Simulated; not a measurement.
Computed results, one entry a study.

## Nb2AlC (P6_3/mmc): phonon-mediated transition temperature

Symmetry: P6_3/mmc, No. 194, hexagonal system. Conventional cell: a = 3.074 Å, b = 3.074 Å, c = 13.744 Å, α = 90.00°, β = 90.00°, γ = 120.00°. Nearest to Al lie 6 Nb at 2.83 Å and 6 Al at 3.07 Å. Nb has 3 C at 2.16 Å and 3 Al at 2.83 Å nearest. C has 6 Nb at 2.16 Å nearest. Farther neighbours are not listed.

```xyz
8
Lattice="3.0743 0.0000 0.0000 -1.5371 2.6624 0.0000 0.0000 0.0000 13.7442" Properties=species:S:1:pos:R:3 pbc="T T T"
Al    0.0000    1.7749   10.3082
Al    1.5371    0.8875    3.4361
Nb    0.0000    1.7749    1.2269
Nb    1.5371    0.8875    8.0990
Nb    1.5371    0.8875   12.5173
Nb    0.0000    1.7749    5.6452
C     0.0000    0.0000    0.0000
C     0.0000    0.0000    6.8721
```

* method: DFT LDA, scalar-relativistic, plane waves, PAW; PAW set soft_1
* program: unnamed code
* settings of one run: cutoff 420 eV, 9×9×2 k-mesh, Methfessel-Paxton occupations, smearing width 0.2 eV, 24×24×8 scattering mesh, 3×3×1 q-mesh, PAW set soft 1
* cost: 8 runs, 29 min in all on 8 threads of Arm Neoverse V2, shared host (the runs of this entry)
* notes: The q mesh has one point along an axis, so branches along it are rough. By the run’s own test λ is not converged in the fine mesh: it moves by 17 % between the two finest, and by up to 35 % in the other runs. The run’s transport test calls it not converged in the mesh; ρ(300 K) moves by 7 % in the component that moves most. These meshes are coarse. μ* is a typed number, phonons are harmonic, and spin fluctuations are left out; at μ* = 0.13 McMillan’s formula turns 1 % in λ into about 11 % in Tc.
* meshes: q 3×3×1, k 9×9×2, scattering 24×24×8
* coupling constant λ: 0.346
* log mean phonon energy ħω_log: 26.9 meV
* Allen–Dynes Tc at μ* = 0.1: 0.515 K
* Allen–Dynes Tc at μ* = 0.13: 0.154 K
* anisotropic Eliashberg Tc at μ* = 0.1: 0.473 K
* anisotropic Eliashberg Tc at μ* = 0.13: 0.143 K

In the last run (LDA, q 3×3×1, k 9×9×2, scattering 24×24×8), with λ = 0.35 and ħω_log = 26.9 meV, Tc at μ* = 0.13 is 0.15 K by McMillan's formula, 0.15 K by Allen and Dynes's and 0.14 K by the anisotropic Eliashberg equations. Allen and Dynes's formula meets the measured 0.44 K at μ* near 0.10.

[Logs are printed without paths, hosts, clocks, repeated set-up lines and the standing remarks that a program may print on its own settings, such as how far it seeks lower states.]

[Hosts, paths, dates, database ids (printed as entryN), source tags and the programs' standing remarks are cut or masked in the printed files.]
